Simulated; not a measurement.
# Angle-resolved view of the (111) face of fcc Al (5-atom slab), part 2 of 3

Aim: the bands that angle-resolved photoemission would see on the (111) face of fcc Al (5-atom slab), and the vacuum level.

From the literature, measured:
- Work function, clean Al(111): 4.24 eV (quoted literature experimental value). Quoted in “Microstructure, Corrosion and Mechanical Properties of TiC Particles/Al-5Mg Composite Fillers for Tungsten Arc Welding of 5083 Aluminum Alloy”, 2019, pmc:6766326.

DFT, PBEsol, plane-wave PAW, scalar-relativistic; PAW set soft_1.

So far, work function, upper face (eV): step 2 (relaxation) 4.18.

**3. Bands by layer (continued)**

Peaks of A(k,E) at the labelled points: for each region the eleven nearest the zero at most, each over 6 % of that point's highest, and the highest may be left out; weight and spread sum the levels within three half widths or 0.3 eV, so near peaks share levels. Peaks of the spectral function, the first 40 of 66 rows:

```
point  weight on  E (eV)  A (1/eV)  weight near the peak  rms spread of levels (eV)
    K      total   -3.12     16.16                     3                      0.023
    K      total   -2.38     13.91                     3                      0.046
    K      total   -1.56     12.84                     2                          0
    K      total   -1.04     6.524                     1                          0
    K      total   -0.26     6.242                     1                          0
    K      total    0.68      12.7                     2                          0
    K      total     2.3     15.77                     3                      0.025
    K        top   -3.12     3.726                 0.698                      0.024
    K        top   -2.38     6.197                  1.31                      0.045
    K        top   -1.56     4.259                 0.662                          0
    K        top   -1.04      2.44                 0.375                          0
    K        top   -0.26     2.379                 0.382                          0
    K        top    0.68      4.41                 0.694                          0
    K        top     2.3     6.419                 1.194                      0.024
    K     middle   -3.12     8.701                 1.601                      0.023
    K     middle   -2.48      1.51                 0.378                      0.049
    K     middle    -2.4     1.527                 0.378                      0.049
    K     middle   -1.56      4.32                 0.676                          0
    K     middle   -1.04     1.643                  0.25                          0
    K     middle   -0.26      1.48                 0.236                          0
    K     middle    0.68     3.867                  0.61                          0
    K     middle    2.32     3.076                 0.611                      0.026
    Γ      total    -7.5     6.163                     1                          0
    Γ      total   -5.54     6.338                     1                          0
    Γ      total   -3.52     6.228                     1                          0
    Γ      total   -1.06     6.256                     1                          0
    Γ      total    1.28     6.375                     1                          0
    Γ        top    -7.5     2.181                 0.354                          0
    Γ        top   -5.54     2.556                 0.403                          0
    Γ        top   -3.52     2.253                 0.362                          0
    Γ        top   -1.06     2.461                 0.393                          0
    Γ        top    1.28     2.585                 0.406                          0
    Γ     middle    -7.5     1.796                 0.292                          0
    Γ     middle   -5.54     1.224                 0.193                          0
    Γ     middle   -3.52     1.721                 0.276                          0
    Γ     middle   -1.06     1.324                 0.212                          0
    Γ     middle    1.28     1.145                  0.18                          0
    M      total   -5.02     11.96                     2                      0.012
    M      total    -4.3     11.36                     2                      0.018
    M      total   -3.38     6.544                     2                      0.138
```

The DOS has structure finer than the step of the table below, so its rows give means over 0.5 eV, whole bins alone (the curve runs from -12.7 to 2.73 eV). Peaks (eV: height): total -2.98: 2.23, -2.27: 2.29, -0.97: 2.75, -0.17: 2.62, 0.42: 2.41, 1.52: 2.80, 2.12: 3.31; Al 3p -3.48: 1.55, -2.98: 1.62, -2.27: 1.80, -1.57: 1.53, -0.97: 1.81, -0.17: 1.73, 2.12: 2.17; Al 3s -5.47: 0.739, -3.58: 0.659, -0.97: 0.850, -0.28: 0.791, 0.53: 0.723, 1.43: 0.833, 2.12: 0.822.

The DOS by E, zero at the Fermi level; means over each step; values in states/eV/cell:

```
E (eV)   total   Al 3p   Al 3s
 -11.5  3.9e-5  5.5e-6  3.3e-5
 -11.0  0.0868  0.0186  0.0682
 -10.5   0.310   0.115   0.195
 -10.0   0.533   0.260   0.273
  -9.5   0.621   0.354   0.266
  -9.0   0.762   0.457   0.304
  -8.5   0.853   0.530   0.321
  -8.0   0.997   0.650   0.344
  -7.5    1.11   0.714   0.389
  -7.0    1.17   0.755   0.412
  -6.5    1.34   0.886   0.444
  -6.0    1.11   0.736   0.368
  -5.5    1.66    1.06   0.587
  -5.0    1.40   0.869   0.518
  -4.5    1.67    1.09   0.560
  -4.0    1.50   0.990   0.489
  -3.5    1.90    1.32   0.552
  -3.0    2.00    1.46   0.514
  -2.5    1.89    1.45   0.404
  -2.0    1.80    1.32   0.446
  -1.5    1.78    1.26   0.475
  -1.0    2.19    1.41   0.708
  -0.5    2.14    1.36   0.686
   0.0    2.24    1.55   0.587
   0.5    2.30    1.50   0.673
   1.0    2.01    1.32   0.549
   1.5    2.61    1.64   0.769
   2.0    2.86    1.89   0.708
```

Sums over each group's atoms; a table of it gives point samples, which can step over narrow peaks. DOS of the group against E, zero at the Fermi level; 7 of 8 lines; values in states/eV:

| E (eV) | other layers: Al 3p | layer 2: Al 3p | layer 3: Al 3p | layer 1: Al 3p | other layers: Al 3s | layer 1: Al 3s | layer 2: Al 3s |
| --- | --- | --- | --- | --- | --- | --- | --- |
| -12.62 | 0 | 0 | 0 | 0 | 0 | 0 | 0 |
| -12.03 | 0 | 0 | 0 | 0 | 0 | 0 | 0 |
| -11.43 | 0 | 0 | 0 | 0 | 0 | 0 | 0 |
| -10.82 | 0.0187 | 0.0102 | 0.00840 | 0.00842 | 0.0524 | 0.0122 | 0.0402 |
| -10.22 | 0.0522 | 0.0346 | 0.0526 | 0.0176 | 0.0699 | 0.0202 | 0.0496 |
| -9.62 | 0.111 | 0.0682 | 0.0981 | 0.0432 | 0.111 | 0.0408 | 0.0702 |
| -9.03 | 0.150 | 0.105 | 0.0880 | 0.0447 | 0.106 | 0.0517 | 0.0539 |
| -8.43 | 0.170 | 0.114 | 0.0677 | 0.0561 | 0.0975 | 0.0631 | 0.0343 |
| -7.83 | 0.192 | 0.120 | 0.100 | 0.0724 | 0.0987 | 0.0502 | 0.0485 |
| -7.22 | 0.311 | 0.200 | 0.224 | 0.111 | 0.193 | 0.102 | 0.0903 |
| -6.62 | 0.325 | 0.191 | 0.179 | 0.135 | 0.190 | 0.101 | 0.0890 |
| -6.03 | 0.302 | 0.171 | 0.189 | 0.132 | 0.171 | 0.0971 | 0.0735 |
| -5.42 | 0.495 | 0.257 | 0.278 | 0.238 | 0.291 | 0.164 | 0.127 |
| -4.62 | 0.443 | 0.207 | 0.169 | 0.236 | 0.239 | 0.137 | 0.102 |
| -4.03 | 0.399 | 0.196 | 0.198 | 0.203 | 0.215 | 0.111 | 0.105 |
| -3.42 | 0.590 | 0.278 | 0.254 | 0.311 | 0.238 | 0.136 | 0.103 |
| -2.83 | 0.567 | 0.271 | 0.280 | 0.296 | 0.193 | 0.0863 | 0.107 |
| -2.23 | 0.737 | 0.352 | 0.304 | 0.385 | 0.192 | 0.109 | 0.0838 |
| -1.62 | 0.546 | 0.251 | 0.392 | 0.295 | 0.209 | 0.142 | 0.0669 |
| -1.02 | 0.715 | 0.308 | 0.299 | 0.406 | 0.328 | 0.177 | 0.151 |
| -0.42 | 0.588 | 0.294 | 0.309 | 0.295 | 0.275 | 0.146 | 0.129 |
| -0.03 | 0.602 | 0.247 | 0.240 | 0.356 | 0.217 | 0.110 | 0.107 |
| 0.17 | 0.642 | 0.304 | 0.273 | 0.338 | 0.193 | 0.0893 | 0.104 |
| 0.78 | 0.576 | 0.259 | 0.242 | 0.318 | 0.255 | 0.137 | 0.119 |
| 1.38 | 0.650 | 0.277 | 0.308 | 0.372 | 0.328 | 0.140 | 0.187 |
| 1.98 | 0.835 | 0.380 | 0.233 | 0.454 | 0.285 | 0.139 | 0.146 |
| 2.58 | 0.364 | 0.155 | 0.162 | 0.209 | 0.137 | 0.0659 | 0.0707 |

This run's widths, added to any smearing of the DOS itself: Gaussian 0.3 eV, Lorentzian 0.2 eV. Intensity against binding energy, zero at the Fermi level; values in % of the maximum within 13 eV:

```
binding energy (eV)  21.2 eV  150 eV  1486.7 eV  5950 eV  8047.8 eV
               -1.0     2.79    2.79       2.72     2.68       2.67
               -0.5     6.58    6.61       6.39     6.29       6.28
                0.0     52.6    53.1       50.8     50.0       49.9
                0.5     93.9    93.1       94.3     94.1       94.1
                1.0     98.7    98.7       98.1     97.5       97.5
                1.5     81.0    81.9       75.4     72.5       72.2
                2.0     79.7    81.5       71.6     67.7       67.3
                2.5     81.6    84.2       70.2     64.9       64.3
                3.0     87.6    88.5       80.0     76.1       75.7
                3.5     86.6    87.1       82.4     80.2       79.9
                4.0     73.8    72.5       74.0     73.7       73.7
                4.5     78.9    77.5       80.2     80.4       80.4
                5.0     71.2    68.9       75.0     76.3       76.4
                5.5     77.3    75.0       80.5     81.3       81.4
                6.0     57.4    55.9       58.6     58.6       58.6
                6.5     62.5    60.5       63.9     63.9       63.9
                7.0     58.1    56.0       60.4     60.9       60.9
                7.5     53.5    51.3       55.9     56.5       56.5
                8.0     47.2    44.9       49.5     50.1       50.1
                8.5     42.7    40.3       46.1     47.2       47.3
                9.0     37.8    35.0       42.2     43.7       43.9
                9.5     31.6    28.5       36.8     38.7       38.9
               10.0     27.8    24.3       34.7     37.4       37.7
               10.5     17.5    14.5       23.8     26.5       26.7
               11.0     6.91    5.64       9.81     11.1       11.2
               11.5        -    1.36       1.91     2.06       2.07
               12.0        -   0.827       1.06     1.12       1.12
               12.5        -   0.609      0.745    0.778      0.782
```

Maxima picked by a test of local sharpness, so broad peaks and shoulders can be missing; peaks within 0.45 eV of a curve's cut are left out. Valence peaks, by row, the first 40 of 57 rows:

```
photon energy (eV)  binding energy (eV)  height (% of the maximum within 13 eV)  main shell  its share (%)
              21.2                  8.7                                   45.08       Al 3s          59.02
              21.2                  8.1                                   48.29       Al 3s          55.25
              21.2                 7.25                                   60.52       Al 3s          55.93
              21.2                 6.35                                   63.97       Al 3s          53.35
              21.2                  5.4                                   79.99       Al 3s          55.89
              21.2                 4.55                                    78.9       Al 3s          53.58
              21.2                 3.45                                   87.12       Al 3p          52.42
              21.2                    3                                   87.83       Al 3p          55.96
              21.2                 2.25                                   85.55       Al 3p           60.3
              21.2                  1.6                                   81.63       Al 3p          54.66
              21.2                 0.95                                     100       Al 3s          51.92
              21.2                  0.4                                   95.23       Al 3s          50.82
               150                  8.7                                   42.15       Al 3s           51.4
               150                  8.1                                   45.84       Al 3p          52.82
               150                 7.25                                   57.84       Al 3p          51.59
               150                 6.35                                   61.94       Al 3p          54.58
               150                  5.4                                   77.44       Al 3p          52.54
               150                  4.6                                    77.6       Al 3p          54.84
               150                 3.45                                   87.84       Al 3p          60.94
               150                    3                                   88.72       Al 3p          64.43
               150                 2.25                                   88.53       Al 3p          68.54
               150                  1.6                                   82.76       Al 3p          62.83
               150                 0.95                                     100       Al 3p          57.39
               150                 0.35                                   94.65       Al 3p          59.07
              1487                  8.7                                   49.37       Al 3s          84.69
              1487                  8.1                                   50.84       Al 3s          82.72
              1487                 7.25                                   63.45       Al 3s          82.89
              1487                 6.35                                   65.22       Al 3s          81.53
              1487                  5.4                                   83.87       Al 3s          83.21
              1487                 4.65                                   80.65       Al 3s          82.28
              1487                  3.5                                   82.81       Al 3s          78.47
              1487                    3                                    80.2       Al 3s          75.68
              1487                  2.2                                   73.69       Al 3s          72.77
              1487                  0.9                                     100       Al 3s          81.55
              1487                  0.4                                   94.65       Al 3s          80.59
              5950                 9.85                                    39.1       Al 3s          96.72
              5950                  8.7                                   50.76       Al 3s          95.24
              5950                  8.1                                   51.48       Al 3s          94.55
              5950                 7.25                                    64.1       Al 3s          94.59
              5950                 6.35                                   65.18       Al 3s          94.11
```

The planar mean, electrostatic potential oscillates, so the rows of the table below give means over windows of 1.17 Å about each position, cut where the curve ends. Its maxima inside the range that stand out by 2 % of the span (Å: eV): 7.0: -5.42, 8.2: -0.392, 9.3: -5.54, 10.5: -0.596, 11.7: -5.50, 12.8: -0.596, 14.0: -5.54, 15.2: -0.392, 16.3: -5.42. Its minima: 6.7: -6.09, 7.4: -6.08, 9.0: -6.19, 9.8: -6.16, 11.4: -6.13, 12.0: -6.13, 13.6: -6.16, 14.3: -6.19, 15.9: -6.08, 16.6: -6.09.

From the Fermi level. Planar mean, electrostatic potential against z; means over each step:

```
z (Å)  planar mean, electrostatic potential (eV)
 0.58                                       4.17
 1.75                                       4.17
 2.92                                       4.16
 4.09                                       4.12
 5.26                                       3.25
 6.43                                      -3.62
 7.60                                      -4.08
 8.77                                      -3.99
 9.95                                      -4.18
11.11                                      -4.20
12.29                                      -4.00
13.45                                      -4.38
14.62                                      -3.79
15.79                                      -4.28
16.96                                      -3.33
18.13                                       3.35
19.30                                       4.12
20.48                                       4.16
21.64                                       4.17
22.81                                       4.17
```

Shapes are the site's partial DOS without matrix elements, which overweights lines from ligand s bands. The intensity by emission energy less the core level's binding energy, zero at the Fermi level; read off at these points; values in % of the unpolarised maximum:

| emission energy less the core level's binding energy (eV) | Al K-beta | Al K-beta, E along x | Al K-beta, E along y | Al K-beta, E along z | Al L2,3 |
| --- | --- | --- | --- | --- | --- |
| -12.0 | 1.60 | 1.65 | 1.65 | 1.51 | 0.0598 |
| -11.0 | 5.31 | 5.39 | 5.39 | 5.12 | 12.1 |
| -10.0 | 18.8 | 19.2 | 19.2 | 17.9 | 37.3 |
| -9.0 | 33.5 | 34.4 | 34.4 | 31.7 | 45.2 |
| -8.0 | 44.9 | 47.2 | 47.2 | 40.3 | 49.5 |
| -7.0 | 56.0 | 57.9 | 57.9 | 52.0 | 62.1 |
| -6.0 | 61.7 | 66.9 | 66.9 | 51.1 | 62.6 |
| -5.0 | 70.6 | 77.4 | 77.4 | 56.9 | 81.3 |
| -4.0 | 80.1 | 88.4 | 88.4 | 63.4 | 76.7 |
| -3.0 | 97.9 | 98.5 | 98.5 | 96.5 | 73.0 |
| -2.6 | 100.0 | 100 | 100 | 99.2 | 66.5 |
| -2.0 | 95.9 | 95.2 | 95.2 | 97.3 | 66.2 |
| -1.0 | 90.4 | 81.8 | 81.8 | 107 | 95.3 |
| 0.0 | 53.6 | 47.3 | 47.3 | 60.1 | 51.5 |
| 1.0 | 7.26 | 6.56 | 6.56 | 7.84 | 0.245 |

Run time: 4.5 s on 4 threads of Arm Neoverse V1, shared host (SCF, states at listed k-points and DOS, PBEsol, Al, 5 atoms, k-mesh 18×18×1, cutoff 420 eV).

(Part 2 of 3 ends here.)

[Logs are printed without paths, hosts, clocks, repeated set-up lines and the standing remarks that a program may print on its own settings, such as how far it seeks lower states.]

[Hosts, paths, dates, database ids (printed as entryN), source tags and the programs' standing remarks are cut or masked in the printed files.]

[Maps of the electrostatic potential energy from the program leave out the sawtooth potential of an applied field or a dipole correction, so their vacuum need not be flat; work functions include it.]
